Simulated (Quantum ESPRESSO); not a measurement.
# Monolayer H-MoTe2: surface electronic structure, part 9 of 10

Wanted: the bands by layer, the work function or ionisation potential, and valence spectra of monolayer H-MoTe2.

Measurements to set the runs against:
- Band energy, valence band maximum at K minus valence band top at Gamma: 0.615 eV (ARPES (He I, 21.2 eV); pristine exfoliated monolayer, measured at 30-40 K). “Direct Measurement of the Electronic Structure and band gap nature of atomic-layer-thick 2H-MoTe2”, 2020, arxiv:2001.05894.
- Spin–orbit splitting, valence band spin splitting at K: 212 meV (ARPES, Gaussian fit of EDC; pristine exfoliated monolayer, measured at 30-40 K). “Direct Measurement of the Electronic Structure and band gap nature of atomic-layer-thick 2H-MoTe2”, 2020, arxiv:2001.05894.

Quantum ESPRESSO 7.5; DFT, PBE, plane waves, ultrasoft GBRV pseudopotentials, scalar-relativistic (the session's first sound run).

So far. Step 2 (The crystal that the slab is cut from: self-consistent …): The run ends at a pressure of 3.77 GPa, with forces up to 0.30 eV/Å. Step 11 (With spin–orbit coupling): The path shows a direct gap of 1.03 eV (valence top at K, conduction bottom at K).

## Step 12: With LDA: self-consistent run

This step: DFT, LDA, plane waves, ultrasoft GBRV pseudopotentials, scalar-relativistic (Quantum ESPRESSO 7.5).

The run is repeated with LDA on the same cell, to see how much the levels hang on the functional.

scf.in

```
&control
  calculation = 'scf'
  prefix = 'pes'
  outdir = './tmp'
  pseudo_dir = './pp'
  tprnfor = .true.
/
&system
  ibrav = 0
  nat = 3
  ntyp = 2
  ecutwfc = 40.0
  ecutrho = 200.0
  occupations = 'smearing'
  nbnd = 21
  smearing = 'fd'
  degauss = 0.00147
/
&electrons
  conv_thr = 3e-09
  mixing_beta = 0.3
  electron_maxstep = 120
  mixing_mode = 'local-TF'
/
ATOMIC_SPECIES
Te 127.6000 te_lda_v1.uspp.F.UPF
Mo 95.9500 mo_lda_v1.uspp.F.UPF
CELL_PARAMETERS angstrom
 3.518199740 0.000000000 0.000000000
 -1.759099870 3.046848930 0.000000000
 0.000000000 0.000000000 18.605186640
ATOMIC_POSITIONS crystal
Te 0.666666670 0.333333330 0.597806720
Mo 0.333333330 0.666666670 0.500000000
Te 0.666666670 0.333333330 0.402193280
K_POINTS automatic
12 12 1 0 0 0
```

Started as:

```console
$ OMP_NUM_THREADS=1 mpirun -n 8 pw.x -nk 8 -in scf.in > scf.out
```

The log of the run:

```text
[banner, memory and clock lines left out]
Program PWSCF v.7.5 starts

          URL

     Message from routine setup:
     using ibrav=0 with symmetry is DISCOURAGED, use correct ibrav instead

     G-vector sticks info

     bravais-lattice index     =            0
     lattice parameter (alat)  =       6.6484  a.u.
     unit-cell volume          =    1345.8667 (a.u.)^3
     number of atoms/cell      =            3
     number of atomic types    =            2
     number of electrons       =        26.00
     number of Kohn-Sham states=           21
     kinetic-energy cutoff     =      40.0000  Ry
     charge density cutoff     =     200.0000  Ry
     scf convergence threshold =      3.0E-09
     mixing beta               =       0.3000
     number of iterations used =            8  local-TF  mixing
     Exchange-correlation= SLA  PZ   NOGX NOGC
                           (   1   1   0   0   0   0   0)

     celldm(1)=   6.648434  celldm(2)=   0.000000  celldm(3)=   0.000000
     celldm(4)=   0.000000  celldm(5)=   0.000000  celldm(6)=   0.000000

     crystal axes: (cart. coord. in units of alat)
               a(1) = (   1.000000   0.000000   0.000000 )
               a(2) = (  -0.500000   0.866025   0.000000 )
               a(3) = (   0.000000   0.000000   5.288269 )

     reciprocal axes: (cart. coord. in units 2 pi/alat)
               b(1) = (  1.000000  0.577351 -0.000000 )
               b(2) = (  0.000000  1.154701  0.000000 )
               b(3) = (  0.000000 -0.000000  0.189098 )

     PseudoPot. # 1 for Te read from file:
     ./pp/te_lda_v1.uspp.F.UPF
     Pseudo is Ultrasoft + core correction, Zval =  6.0
     Generated by new atomic code, or converted to UPF format
     Using radial grid of  891 points,  5 beta functions with:
                l(1) =   0
                l(2) =   0
                l(3) =   1
                l(4) =   1
                l(5) =   2
     Q(r) pseudized with  6 coefficients,  rinner =    1.800   1.800   1.800
                                                       1.800   1.800

     PseudoPot. # 2 for Mo read from file:
     ./pp/mo_lda_v1.uspp.F.UPF
     Pseudo is Ultrasoft + core correction, Zval = 14.0
     Generated by new atomic code, or converted to UPF format
     Using radial grid of  889 points,  6 beta functions with:
                l(1) =   0
                l(2) =   0
                l(3) =   1
                l(4) =   1
                l(5) =   2
                l(6) =   2
     Q(r) pseudized with  6 coefficients,  rinner =    1.000   1.000   1.000
                                                       1.000   1.000

     atomic species   valence    mass     pseudopotential
     Te                6.00   127.60000     Te( 1.00)
     Mo               14.00    95.95000     Mo( 1.00)

     12 Sym. Ops. (no inversion) found

   Cartesian axes

     site n.     atom                  positions (alat units)
         1        Te     tau(   1) = (   0.5000000   0.2886750   3.1613627  )
         2        Mo     tau(   2) = (  -0.0000000   0.5773500   2.6441345  )
         3        Te     tau(   3) = (   0.5000000   0.2886750   2.1269063  )

     number of k points=    19  Fermi-Dirac smearing, width (Ry)=  0.0015
                       cart. coord. in units 2pi/alat
        k(    1) = (   0.0000000   0.0000000   0.0000000), wk =   0.0138889
        k(    2) = (   0.0000000   0.0962251   0.0000000), wk =   0.0833333
        k(    3) = (   0.0000000   0.1924502   0.0000000), wk =   0.0833333
        k(    4) = (   0.0000000   0.2886753   0.0000000), wk =   0.0833333
        k(    5) = (   0.0000000   0.3849004   0.0000000), wk =   0.0833333
        k(    6) = (   0.0000000   0.4811254   0.0000000), wk =   0.0833333
        k(    7) = (   0.0000000  -0.5773505   0.0000000), wk =   0.0416667
        k(    8) = (   0.0833333   0.1443376   0.0000000), wk =   0.0833333
        k(    9) = (   0.0833333   0.2405627   0.0000000), wk =   0.1666667
        k(   10) = (   0.0833333   0.3367878   0.0000000), wk =   0.1666667
        k(   11) = (   0.0833333   0.4330129   0.0000000), wk =   0.1666667
        k(   12) = (   0.0833333   0.5292380   0.0000000), wk =   0.1666667
        k(   13) = (   0.1666667   0.2886753   0.0000000), wk =   0.0833333
        k(   14) = (   0.1666667   0.3849004   0.0000000), wk =   0.1666667
        k(   15) = (   0.1666667   0.4811254   0.0000000), wk =   0.1666667
        k(   16) = (   0.1666667   0.5773505   0.0000000), wk =   0.0833333
        k(   17) = (   0.2500000   0.4330129   0.0000000), wk =   0.0833333
        k(   18) = (   0.2500000   0.5292380   0.0000000), wk =   0.1666667
        k(   19) = (   0.3333333   0.5773505   0.0000000), wk =   0.0277778

     Dense  grid:    64137 G-vectors     FFT dimensions: (  30,  30, 160)

     Smooth grid:    46179 G-vectors     FFT dimensions: (  27,  27, 144)

     Initial potential from superposition of free atoms

     starting charge      25.9988, renormalised to      26.0000

     negative rho (up, down):  2.459E-03 0.000E+00
     Starting wfcs are   21 randomized atomic wfcs

     per-process dynamical memory:    47.3 Mb

     Self-consistent Calculation

     iteration #  1     ecut=    40.00 Ry     beta= 0.30
     Davidson diagonalization with overlap
     ethr =  1.00E-02,  avg # of iterations =  6.4

     negative rho (up, down):  1.145E-03 0.000E+00

     total energy              =    -192.64197047 Ry
     estimated scf accuracy    <       0.59854152 Ry

     iteration #  2     ecut=    40.00 Ry     beta= 0.30
     Davidson diagonalization with overlap
     ethr =  2.30E-03,  avg # of iterations =  1.2

     negative rho (up, down):  2.922E-04 0.000E+00

     total energy              =    -192.61974287 Ry
     estimated scf accuracy    <       0.21911677 Ry

     iteration #  3     ecut=    40.00 Ry     beta= 0.30
     Davidson diagonalization with overlap
     ethr =  8.43E-04,  avg # of iterations =  1.5

     negative rho (up, down):  1.159E-04 0.000E+00

     total energy              =    -192.62116023 Ry
     estimated scf accuracy    <       0.03735966 Ry

     iteration #  4     ecut=    40.00 Ry     beta= 0.30
     Davidson diagonalization with overlap
     ethr =  1.44E-04,  avg # of iterations =  5.9

     negative rho (up, down):  1.933E-04 0.000E+00

     total energy              =    -192.62107237 Ry
     estimated scf accuracy    <       0.00837667 Ry

     iteration #  5     ecut=    40.00 Ry     beta= 0.30
     Davidson diagonalization with overlap
     ethr =  3.22E-05,  avg # of iterations =  3.3

     negative rho (up, down):  1.471E-04 0.000E+00

[...]
estimated scf accuracy    <       0.00188559 Ry

     iteration #  7     ecut=    40.00 Ry     beta= 0.30
     Davidson diagonalization with overlap
     ethr =  7.25E-06,  avg # of iterations =  2.1

     negative rho (up, down):  2.224E-03 0.000E+00

     total energy              =    -192.62138289 Ry
     estimated scf accuracy    <       0.00128920 Ry

     iteration #  8     ecut=    40.00 Ry     beta= 0.30
     Davidson diagonalization with overlap
     ethr =  4.96E-06,  avg # of iterations =  5.0

     negative rho (up, down):  1.580E-03 0.000E+00

     total energy              =    -192.62156074 Ry
     estimated scf accuracy    <       0.00050692 Ry

     iteration #  9     ecut=    40.00 Ry     beta= 0.30
     Davidson diagonalization with overlap
     ethr =  1.95E-06,  avg # of iterations =  1.5

     negative rho (up, down):  2.618E-03 0.000E+00

     total energy              =    -192.62165465 Ry
     estimated scf accuracy    <       0.00021785 Ry

     iteration # 10     ecut=    40.00 Ry     beta= 0.30
     Davidson diagonalization with overlap
     ethr =  8.38E-07,  avg # of iterations =  5.0

     negative rho (up, down):  2.438E-03 0.000E+00

     total energy              =    -192.62167686 Ry
     estimated scf accuracy    <       0.00002870 Ry

     iteration # 11     ecut=    40.00 Ry     beta= 0.30
     Davidson diagonalization with overlap
     ethr =  1.10E-07,  avg # of iterations =  2.0

     negative rho (up, down):  2.351E-03 0.000E+00

     total energy              =    -192.62168238 Ry
     estimated scf accuracy    <       0.00000428 Ry

     iteration # 12     ecut=    40.00 Ry     beta= 0.30
     Davidson diagonalization with overlap
     ethr =  1.65E-08,  avg # of iterations =  1.8

     negative rho (up, down):  2.357E-03 0.000E+00

     total energy              =    -192.62168238 Ry
     estimated scf accuracy    <       0.00000120 Ry

     iteration # 13     ecut=    40.00 Ry     beta= 0.30
     Davidson diagonalization with overlap
     ethr =  4.62E-09,  avg # of iterations =  1.6

     negative rho (up, down):  2.367E-03 0.000E+00

     total energy              =    -192.62168238 Ry
     estimated scf accuracy    <       0.00000026 Ry

     iteration # 14     ecut=    40.00 Ry     beta= 0.30
     Davidson diagonalization with overlap
     ethr =  1.01E-09,  avg # of iterations =  2.1

     negative rho (up, down):  2.366E-03 0.000E+00

     total energy              =    -192.62168247 Ry
     estimated scf accuracy    <       0.00000003 Ry

     iteration # 15     ecut=    40.00 Ry     beta= 0.30
     Davidson diagonalization with overlap
     ethr =  1.00E-10,  avg # of iterations =  2.8

     negative rho (up, down):  2.366E-03 0.000E+00

     End of self-consistent calculation

          k = 0.0000 0.0000 0.0000 (  5771 PWs)   bands (ev):

   -60.1235 -34.3423 -34.1948 -34.1948 -12.2880 -11.3829  -4.5916  -1.4147
    -1.1576  -1.1576  -0.3807  -0.3806  -0.0931   3.5570   3.5570   3.8068
     3.8068   4.5507   5.0354   5.5208   6.7933

          k = 0.0000 0.0962 0.0000 (  5783 PWs)   bands (ev):

   -60.1228 -34.3404 -34.2036 -34.1968 -12.1912 -11.3146  -4.4834  -1.5722
    -1.3801  -1.0771  -0.5127  -0.3308  -0.0944   3.1467   3.2246   3.5986
     3.6405   4.7158   5.1548   5.6850   7.2126

          k = 0.0000 0.1925 0.0000 (  5771 PWs)   bands (ev):

   -60.1211 -34.3354 -34.2276 -34.2025 -11.9099 -11.1166  -4.1838  -1.9748
    -1.9551  -0.8496  -0.8342  -0.4212  -0.1564   2.3529   2.6166   3.1242
     3.8170   5.0366   5.4961   6.0038   7.7318

          k = 0.0000 0.2887 0.0000 (  5742 PWs)   bands (ev):

   -60.1186 -34.3285 -34.2603 -34.2102 -11.4750 -10.8133  -3.8130  -2.7610
    -2.5433  -1.2081  -0.7770  -0.5190  -0.3681   1.8823   2.6185   2.6358
     3.9698   5.5001   6.0201   6.4388   7.3472

          k = 0.0000 0.3849 0.0000 (  5738 PWs)   bands (ev):

   -60.1162 -34.3216 -34.2927 -34.2179 -10.9535 -10.4574  -4.0170  -3.2921
    -3.0804  -1.5312  -1.0791  -0.5395  -0.1656   1.8663   2.2231   3.0339
     4.0538   5.9472   6.2248   6.4873   7.0640

          k = 0.0000 0.4811 0.0000 (  5742 PWs)   bands (ev):

   -60.1144 -34.3165 -34.3163 -34.2235 -10.4803 -10.1474  -4.7188  -3.9339
    -2.9345  -1.7443  -1.2229  -0.4350   0.1029   1.9966   2.0513   3.4657
     4.0849   4.8659   6.3399   6.6445   7.2774

          k = 0.0000-0.5774 0.0000 (  5770 PWs)   bands (ev):

   -60.1137 -34.3250 -34.3146 -34.2256 -10.2759 -10.0190  -5.0267  -4.1873
    -2.8926  -1.8182  -1.2621  -0.3051   0.2006   1.9296   2.1891   3.6507
     4.0914   4.3089   6.3052   6.9213   7.1195

          k = 0.0833 0.1443 0.0000 (  5773 PWs)   bands (ev):

   -60.1216 -34.3370 -34.2196 -34.2011 -12.0020 -11.1813  -4.2784  -1.8125
    -1.7753  -0.9383  -0.8531  -0.2532  -0.1227   2.5977   2.6803   3.1841
     3.7608   4.9451   5.3878   5.9209   7.5559

          k = 0.0833 0.2406 0.0000 (  5750 PWs)   bands (ev):

[...]
3.8818   5.3487   5.8314   6.3168   7.9659

          k = 0.0833 0.3368 0.0000 (  5726 PWs)   bands (ev):

[...]
3.9307   5.8925   6.4108   6.8410   6.9745

          k = 0.0833 0.4330 0.0000 (  5749 PWs)   bands (ev):

[...]
3.9062   5.5696   6.5787   6.8040   7.5634

          k = 0.0833 0.5292 0.0000 (  5753 PWs)   bands (ev):

[...]
3.8187   4.5932   6.9137   7.1723   7.4582

          k = 0.1667 0.2887 0.0000 (  5739 PWs)   bands (ev):

[...]
3.8795   5.8463   6.3494   6.8245   7.5326

          k = 0.1667 0.3849 0.0000 (  5751 PWs)   bands (ev):

[...]
3.9019   6.2915   6.6549   6.9176   7.4799

          k = 0.1667 0.4811 0.0000 (  5748 PWs)   bands (ev):

[...]
4.0094   5.2562   7.2148   7.2525   7.8206

          k = 0.1667 0.5774 0.0000 (  5752 PWs)   bands (ev):

   -60.1132 -34.3144 -34.3130 -34.2456 -10.1406  -9.9130  -4.6929  -4.1199
    -2.8146  -2.2651  -1.6743  -1.2380   0.2711   1.8777   2.4896   2.7866
     4.0840   4.7049   7.2610   7.5019   7.9657

          k = 0.2500 0.4330 0.0000 (  5759 PWs)   bands (ev):

   -60.1137 -34.3147 -34.3010 -34.2498 -10.3359 -10.0330  -4.1931  -3.7462
    -2.6697  -2.4863  -2.2343  -1.0131   0.1449   1.8720   2.2895   2.4225
     4.1069   5.8176   6.8354   7.3235   7.5046

          k = 0.2500 0.5292 0.0000 (  5745 PWs)   bands (ev):

   -60.1128 -34.3121 -34.3028 -34.2627 -10.0620  -9.8495  -4.2996  -4.0610
    -2.9141  -2.5104  -2.3943  -1.2572   0.3303   1.7528   2.3439   2.7179
     4.3521   5.1733   6.3776   7.4959   8.2731

          k = 0.3333 0.5774 0.0000 (  5775 PWs)   bands (ev):

   -60.1125 -34.3112 -34.2935 -34.2774  -9.9632  -9.7795  -4.1238  -3.9926
    -3.4089  -2.5813  -2.4691  -1.3406   0.4556   1.6061   2.2026   2.9968
     4.5246   5.4633   5.5288   7.6911   8.8769

     the Fermi energy is     0.9441 ev

!    total energy              =    -192.62168248 Ry
     estimated scf accuracy    <          1.1E-09 Ry
     smearing contrib. (-TS)   =      -0.00000000 Ry
     internal energy E=F+TS    =    -192.62168248 Ry

     The total energy is F=E-TS. E is the sum of the following terms:
     one-electron contribution =    -773.21870556 Ry
     hartree contribution      =     388.14730758 Ry
     xc contribution           =     -48.11147257 Ry
     ewald contribution        =     240.56118807 Ry

     convergence has been achieved in  15 iterations

     negative rho (up, down):  2.366E-03 0.000E+00

     Forces acting on atoms (cartesian axes, Ry/au):

     atom    1 type  1   force =     0.00000000    0.00000000   -0.01815922
     atom    2 type  2   force =     0.00000000    0.00000000    0.00000000
     atom    3 type  1   force =     0.00000000    0.00000000    0.01815922

     Total force =     0.025681     Total SCF correction =     0.000053

     XML data file, charge density, pseudopotentials, collected wavefunctions

                                        0.00s GPU  (     184 calls)
```

Wall time 16 s (8 MPI ranks of Arm Neoverse V1, shared host).

Numbers from this step:

- free energy: -2620.7515 eV
- Fermi energy: 0.9441 eV
- gap on the k-mesh: 1.150 eV

Between step 6 and this run (LDA ultrasoft GBRV and potentials gbrv-LDA-1.5) the value for the gap on the k-mesh moves from 1.16 eV to 1.15 eV.

## Step 13: With LDA: planar potential

pp.x writes the bare plus Hartree potential and average.x takes its planar mean, whose flat part in the vacuum is the vacuum level.

pp.in

```
&inputpp
  prefix = 'pes'
  outdir = './tmp'
  filplot = 'v.dat'
  plot_num = 11
/
```

average.in

```
1
v.dat
1.0
400
3
3.779
```

Started as:

```console
$ OMP_NUM_THREADS=1 pp.x -in pp.in > pp.out
$ OMP_NUM_THREADS=1 average.x < average.in > average.out
```

The log of the run:

```text
[banner, memory and clock lines left out]
Program POST-PROC v.7.5 starts

          URL

     ./tmp/pes.save/

     IMPORTANT: XC functional enforced from input :
     Exchange-correlation= PZ
                           (   1   1   0   0   0   0   0)
     Any further DFT definition will be discarded
     Please, verify this is what you really want

     G-vector sticks info

     negative rho (up, down):  2.366E-03 0.000E+00

     Calling punch_plot, plot_num =  11
     Writing data to file  v.dat
     Message from routine chdens:
     namelist plot not found or invalid, exiting
```

Wall time 1.9 s (1 MPI rank).

Numbers from this step:

```yaml
ionisation_potential_upper_face: 5.076 eV
upper_vacuum_level_less_the_lowest_empty_level_kohn_sham_affinity: 3.925 eV
ionisation_potential_lower_face: 5.076 eV
```

From the valence-band maximum. Planar mean, electrostatic potential against z:

| z (Å) | planar mean, electrostatic potential (eV) |
| --- | --- |
| 0.0 | 5.08 |
| 0.5 | 5.08 |
| 1.0 | 5.08 |
| 1.5 | 5.08 |
| 2.0 | 5.08 |
| 2.5 | 5.08 |
| 3.0 | 5.08 |
| 3.5 | 5.07 |
| 4.0 | 5.07 |
| 4.5 | 5.06 |
| 5.0 | 5.01 |
| 5.5 | 4.81 |
| 6.0 | 4.01 |
| 6.5 | 1.18 |
| 7.0 | 11.2 |
| 7.5 | 22.0 |
| 8.0 | 9.09 |
| 8.5 | -4.06 |
| 9.0 | -16.2 |
| 9.5 | -18.9 |
| 10.0 | -5.50 |
| 10.5 | 4.98 |
| 11.0 | 21.1 |
| 11.5 | 15.0 |
| 12.0 | 1.21 |
| 12.5 | 3.65 |
| 13.0 | 4.72 |
| 13.5 | 4.99 |
| 14.0 | 5.05 |
| 14.5 | 5.07 |
| 15.0 | 5.07 |
| 15.5 | 5.08 |
| 16.0 | 5.08 |
| 16.5 | 5.08 |
| 17.0 | 5.08 |
| 17.5 | 5.08 |
| 18.0 | 5.08 |
| 18.5 | 5.08 |

(Continued in part 10 of 10.)

[Logs are printed without paths, hosts, clocks, repeated set-up lines and the standing remarks that a program may print on its own settings, such as how far it seeks lower states.]

[Hosts, paths, dates, database ids (printed as entryN), source tags and the programs' standing remarks are cut or masked in the printed files.]

[Maps of the electrostatic potential energy from the unnamed code leave out the sawtooth potential of an applied field or a dipole correction, so their vacuum need not be flat; work functions include it.]
